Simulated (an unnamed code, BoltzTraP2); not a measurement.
# How the level of theory moves the band edges of CdTe

Wanted: gap, extrema and masses of CdTe under several levels of theory at one cell.

Main program and level: unnamed code; DFT PBEsol, scalar-relativistic, plane waves, PAW, in the first sound run; inputs show where later runs differ.

This is a report of a sequence of runs, with most program output left out.

The database entry behind the starting cell differs from later determinations by our own check (an axis about 1.1 % short against later determinations), so it need not match the best structure at ambient conditions.

**1. Starting point**

The structure is cubic, space group F-43m (No. 216). Conventional cell: a = 6.410 Å, b = 6.410 Å, c = 6.410 Å, α = 90.00°, β = 90.00°, γ = 90.00°. Nearest to Cd lie 4 Te at 2.78 Å. Te has 4 Cd at 2.78 Å nearest. Farther neighbours and most contacts between anions are not listed.

**2. The cell as tabulated**

The cell keeps its given size, so that the results do not carry the functional's error in volume. Symmetry or small forces leave the ions in place.

Input file input.yaml:

```yaml
crystal:
  lattice:
    - [0.0, 3.205, 3.205]
    - [3.205, 0.0, 3.205]
    - [3.205, 3.205, 0.0]
  atoms:
    - { symbol: Cd, position: [0.0, 0.0, 0.0] }
    - { symbol: Te, position: [0.75, 0.75, 0.75] }
kpoints:
  mp_grid: { grid: [8, 8, 8] }
hamiltonian:
  xc: pbesol
scf:
  occupations: { method: gaussian, width: 0.02 }
output:
  forces: true
  stress: true
  eigenvalues: true
  populations: true
  write_density: true
  write_potential: true
  elf: true
  volumetric_format: npy
```

Started as:

```sh
$ dft run input.yaml --threads 4 --pin off --max-ram 9216MiB --backend cpu --events-out ev --progress --plain --runs-dir out
```

Wall time 1 s (4 threads of Intel Xeon Platinum 8559C (Emerald Rapids), shared host); peak memory 0.43 GiB; 3.3 s of CPU time.

This step gave:

```yaml
free_energy: -15086.3307 eV
pressure: 1.666 GPa
energy_per_atom: -7543.1654 eV
volume_per_atom: 32.92 Å³
vbm_k: 0, 0, 0
cbm_k: 0, 0, 0
gap_on_the_ground_state_mesh: 0.7573 eV
direct_gap_on_the_ground_state_mesh: 0.7573 eV
```

At this level the gap is 0.76 eV on the k-mesh of the self-consistent run, which can miss the band edges.

**3. Curvature at the band edges**

Central differences along 13 directions give the curvature at each extremum. Two step lengths are used, which the caption names.

input.yaml, the sections that differ from step 2:

```yaml
scf:
  occupations: { method: gaussian, width: 0.01 }
  n_extra_bands: 8
output:
  eigenvalues: true
  eigenstates:
    kpoints:
      - [0.0, 0.0, 0.0]
      - [0.0, 0.004080733, 0.004080733]
      - [0.004080733, 0.0, 0.004080733]
      - [0.004080733, 0.004080733, 0.0]
      - [0.002885514, 0.002885514, 0.005771028]
      - [-0.002885514, 0.002885514, 0.0]
      - [0.002885514, 0.005771028, 0.002885514]
      - [-0.002885514, 0.0, 0.002885514]
      [... 98 more points cut here ...]
checkpoint:
  read: start.run
  write: ck
  compress: false
  write_wavefunctions: false
  write_every: 100000
# crystal, kpoints, hamiltonian: as in step 2
```

Wall time 2.1 s (4 threads); peak memory 0.44 GiB; 7.5 s of CPU time.

Numbers from this step:

* gap: 0.7573 eV
* least direct gap at the extrema: 0.7573 eV

Principal masses from central differences at 0.008 and 0.03 1/Å; none where several bands meet, where no mass tensor could be fitted or where the gap at the point is too small for a parabola. Band extrema:

```
      band  point  k1  k2  k3  valleys in the zone  degeneracy  E - E_VBM (eV)  direct gap there (eV)  m1 (m_e)  m2 (m_e)  m3 (m_e)  DOS mass of one valley (m_e)  conductivity mass (m_e)  non-parabolicity (1/eV)
conduction      Γ   0   0   0                    1           1          0.7573                 0.7573    0.0611    0.0611    0.0611                        0.0611                   0.0611                      1.4
   valence      Γ   0   0   0                    1           3               0                 0.7573         -         -         -                             -                        -                        -
```

The refined gap is 0.757 eV, within a few meV of the value on the ground-state mesh. The valence top is threefold here, which spin–orbit coupling would split.

**4. Ground state, LDA**

This step: DFT LDA, scalar-relativistic, plane waves, PAW (unnamed code).

input.yaml, the sections that differ from step 3:

```yaml
hamiltonian:
  xc: lda
scf:
  occupations: { method: gaussian, width: 0.01 }
output:
  forces: true
  stress: true
  eigenvalues: true
  populations: true
# crystal, kpoints: as in step 3
# checkpoint: removed
```

The job ended after 0.92 s (4 threads; peak memory 0.43 GiB).

Numbers from this step:

```yaml
free_energy: -14945.8109 eV
pressure: -0.02861 GPa
energy_per_atom: -7472.9054 eV
gap_on_the_ground_state_mesh: 0.6112 eV
direct_gap_on_the_ground_state_mesh: 0.6112 eV
```

For the gap on the ground-state mesh, step 2 gave 0.757 eV; this run, with LDA and smearing width 0.01 eV, gives 0.611 eV.

**5. Curvature at the band edges, LDA**

The geometry of step 3 again, with the functional changed.

input.yaml, the sections that differ from step 4:

```yaml
scf:
  occupations: { method: gaussian, width: 0.01 }
  n_extra_bands: 8
output:
  eigenvalues: true
  eigenstates:
    kpoints:
      - [0.0, 0.0, 0.0]
      - [0.0, 0.004080733, 0.004080733]
      - [0.004080733, 0.0, 0.004080733]
      - [0.004080733, 0.004080733, 0.0]
      - [0.002885514, 0.002885514, 0.005771028]
      - [-0.002885514, 0.002885514, 0.0]
      - [0.002885514, 0.005771028, 0.002885514]
      - [-0.002885514, 0.0, 0.002885514]
      [... 98 more points cut here ...]
checkpoint:
  read: start.run
  write: ck
  compress: false
  write_wavefunctions: false
  write_every: 100000
# crystal, kpoints, hamiltonian: as in step 4
```

Total energies of two functionals don't compare.

It took 2.4 s on 4 threads; peak memory 0.42 GiB.

This step gave:

```yaml
gap: 0.6112 eV
least_direct_gap_at_the_extrema: 0.6112 eV
```

Principal masses from central differences at 0.008 and 0.03 1/Å; none where several bands meet, where no mass tensor could be fitted or where the gap at the point is too small for a parabola. Band extrema:

| band | point | k1 | k2 | k3 | valleys in the zone | degeneracy | E - E_VBM (eV) | direct gap there (eV) | m1 (m_e) | m2 (m_e) | m3 (m_e) | DOS mass of one valley (m_e) | conductivity mass (m_e) | non-parabolicity (1/eV) |
| --- | --- | --- | --- | --- | --- | --- | --- | --- | --- | --- | --- | --- | --- | --- |
| conduction | Γ | 0 | 0 | 0 | 1 | 1 | 0.6112 | 0.6112 | 0.0501 | 0.0501 | 0.0501 | 0.0501 | 0.0501 | 1.6 |
| valence | Γ | 0 | 0 | 0 | 1 | 3 | 0 | 0.6112 | - | - | - | - | - | - |

The gap goes from 0.76 eV at the first level to 0.61 eV.

**6. Self-consistent run, PBE**

The same cell under PBE, so that only the level of theory changes.

This step: DFT PBE, scalar-relativistic, plane waves, PAW (unnamed code).

input.yaml, the sections that differ from step 5:

```yaml
hamiltonian:
  xc: pbe
scf:
  occupations: { method: gaussian, width: 0.01 }
output:
  forces: true
  stress: true
  eigenvalues: true
  populations: true
# crystal, kpoints: as in step 5
# checkpoint: removed
```

Wall time 0.97 s (4 threads); peak memory 0.45 GiB.

Numbers from this step:

```yaml
free_energy: -15235.2587 eV
pressure: 4.239 GPa
energy_per_atom: -7617.6293 eV
gap_on_the_ground_state_mesh: 0.8733 eV
direct_gap_on_the_ground_state_mesh: 0.8733 eV
```

Against step 4 (now PBE), the gap on the ground-state mesh goes from 0.611 to 0.873 eV.

**7. Curvature at the band edges, PBE**

input.yaml, the sections that differ from step 6:

```yaml
scf:
  occupations: { method: gaussian, width: 0.01 }
  n_extra_bands: 8
output:
  eigenvalues: true
  eigenstates:
    kpoints:
      - [0.0, 0.0, 0.0]
      - [0.0, 0.004080733, 0.004080733]
      - [0.004080733, 0.0, 0.004080733]
      - [0.004080733, 0.004080733, 0.0]
      - [0.002885514, 0.002885514, 0.005771028]
      - [-0.002885514, 0.002885514, 0.0]
      - [0.002885514, 0.005771028, 0.002885514]
      - [-0.002885514, 0.0, 0.002885514]
      [... 151 more points cut here ...]
checkpoint:
  read: start.run
  write: ck
  compress: false
  write_wavefunctions: false
  write_every: 100000
# crystal, kpoints, hamiltonian: as in step 6
```

Elapsed: 3 s, on 4 threads; peak memory 0.46 GiB; 11 s of CPU time.

This step gave:

- gap: 0.8733 eV
- least direct gap at the extrema: 0.8733 eV

Principal masses from central differences at 0.008 and 0.03 1/Å; none where several bands meet, where no mass tensor could be fitted or where the gap at the point is too small for a parabola. Band extrema:

```
      band  point  k1  k2    k3  valleys in the zone  degeneracy  E - E_VBM (eV)  direct gap there (eV)  m1 (m_e)  m2 (m_e)  m3 (m_e)  DOS mass of one valley (m_e)  conductivity mass (m_e)  non-parabolicity (1/eV)
conduction      Γ   0   0     0                    1           1          0.8733                 0.8733    0.0699    0.0699    0.0699                        0.0699                   0.0699                      1.2
conduction      L   0   0  -0.5                    4           1           1.857                  2.681     0.159     0.159      2.47                         0.397                    0.231                        -
   valence      Γ   0   0     0                    1           3               0                 0.8733         -         -         -                             -                        -                        -
```

The gap goes from 0.76 eV at the first level to 0.87 eV.

**8. Ground state, r2SCAN**

The same cell under r2SCAN, with the cutoff that its files recommend.

This step: DFT r2SCAN, scalar-relativistic, plane waves, PAW (unnamed code).

input.yaml, the sections that differ from step 7:

```yaml
hamiltonian:
  xc: r2scan
scf:
  occupations: { method: gaussian, width: 0.01 }
output:
  forces: true
  stress: true
  eigenvalues: true
  populations: true
# crystal, kpoints: as in step 7
# checkpoint: removed
```

Wall time 2 s (4 threads); peak memory 0.61 GiB.

This step gave:

```yaml
free_energy: -15264.0963 eV
pressure: 3.228 GPa
energy_per_atom: -7632.0481 eV
gap_on_the_ground_state_mesh: 1.387 eV
direct_gap_on_the_ground_state_mesh: 1.387 eV
```

Against step 6 (now r2SCAN and cutoff 500 eV), the gap on the ground-state mesh goes from 0.873 to 1.39 eV and the pressure goes from 4.24 GPa to 3.23 GPa. The first move goes the expected way: in the generalised Kohn-Sham scheme the meta-GGA's τ-dependent potential widens gaps.

**9. Effective masses, r2SCAN**

Against step 7, at the same geometry, the functional and the cutoff change.

input.yaml, the sections that differ from step 8:

```yaml
scf:
  occupations: { method: gaussian, width: 0.01 }
  n_extra_bands: 8
output:
  eigenvalues: true
  eigenstates:
    kpoints:
      - [0.0, 0.0, 0.0]
      - [0.0, 0.004080733, 0.004080733]
      - [0.004080733, 0.0, 0.004080733]
      - [0.004080733, 0.004080733, 0.0]
      - [0.002885514, 0.002885514, 0.005771028]
      - [-0.002885514, 0.002885514, 0.0]
      - [0.002885514, 0.005771028, 0.002885514]
      - [-0.002885514, 0.0, 0.002885514]
      [... 151 more points cut here ...]
checkpoint:
  read: start.run
  write: ck
  compress: false
  write_wavefunctions: false
  write_every: 100000
# crystal, kpoints, hamiltonian: as in step 8
```

The cutoff isn't typed and follows the default for these files.

Run time: 5.7 s. Hardware: 4 threads; peak memory 0.62 GiB.

This step gave:

```yaml
gap: 1.387 eV
least_direct_gap_at_the_extrema: 1.387 eV
```

Principal masses from central differences at 0.008 and 0.03 1/Å; none where several bands meet, where no mass tensor could be fitted or where the gap at the point is too small for a parabola. Band extrema:

```csv
band,point,k1,k2,k3,valleys in the zone,degeneracy,E - E_VBM (eV),direct gap there (eV),m1 (m_e),m2 (m_e),m3 (m_e),DOS mass of one valley (m_e),conductivity mass (m_e),non-parabolicity (1/eV)
conduction,Γ,0,0,0,1,1,1.387,1.387,0.0991,0.0991,0.0991,0.0991,0.0991,0.81
conduction,L,0,0,-0.5,4,1,2.281,3.12,0.164,0.164,2.13,0.385,0.237,-
valence,Γ,0,0,0,1,3,0,1.387,-,-,-,-,-,-
```

The gap goes from 0.76 eV at the first level to 1.39 eV.

**10. Ground state, PBEsol with spin–orbit coupling**

This step: DFT PBEsol, spin-orbit coupling, plane waves, PAW (unnamed code).

input.yaml, the sections that differ from step 9:

```yaml
hamiltonian:
  xc: pbesol
  pseudopotentials: { kind: paw_fr }
scf:
  occupations: { method: gaussian, width: 0.01 }
output:
  forces: true
  stress: true
  eigenvalues: true
  populations: true
magnetization:
  noncollinear: true
  spin_orbit: true
# crystal, kpoints: as in step 9
# checkpoint: removed
```

It took 3.4 s on 4 threads; peak memory 0.71 GiB.

This step gave:

* free energy: -15091.6234 eV
* pressure: 1.672 GPa
* energy per atom: -7545.8117 eV
* gap on the ground-state mesh: 0.4841 eV
* direct gap on the ground-state mesh: 0.4841 eV

For the gap on the ground-state mesh, step 4 gave 0.611 eV; this run, with PBEsol spin-orbit, gives 0.484 eV.

**11. Effective masses, PBEsol with spin–orbit coupling**

input.yaml, the sections that differ from step 10:

```yaml
scf:
  occupations: { method: gaussian, width: 0.01 }
  n_extra_bands: 16
output:
  eigenvalues: true
  eigenstates:
    kpoints:
      - [0.0, 0.0, 0.0]
      - [0.0, 0.004080733, 0.004080733]
      - [0.004080733, 0.0, 0.004080733]
      - [0.004080733, 0.004080733, 0.0]
      - [0.002885514, 0.002885514, 0.005771028]
      - [-0.002885514, 0.002885514, 0.0]
      - [0.002885514, 0.005771028, 0.002885514]
      - [-0.002885514, 0.0, 0.002885514]
      [... 98 more points cut here ...]
checkpoint:
  read: start.run
  write: ck
  compress: false
  write_wavefunctions: false
  write_every: 100000
# crystal, kpoints, hamiltonian, magnetization: as in step 10
```

The job ended after 10 s (4 threads; peak memory 0.76 GiB).

This step gave:

- gap: 0.4842 eV
- valence splittings: 0.8749 eV below the top, at the valence-band maximum
- split-off energy at Γ: 0.8749 eV
- gap on the ground-state mesh: 0.4842 eV
- direct gap on the ground-state mesh: 0.4842 eV
- least direct gap at the extrema: 0.4842 eV

[end of part 1 of 2]

[Launcher and loader lines and one remark on files are left out of these logs.]

[Logs are printed without paths, hosts, clocks, repeated set-up lines and the standing remarks that a program may print on its own settings, such as how far it seeks lower states.]

[Hosts, paths, dates, database ids (printed as entryN), source tags and the programs' standing remarks are cut or masked in the printed files.]
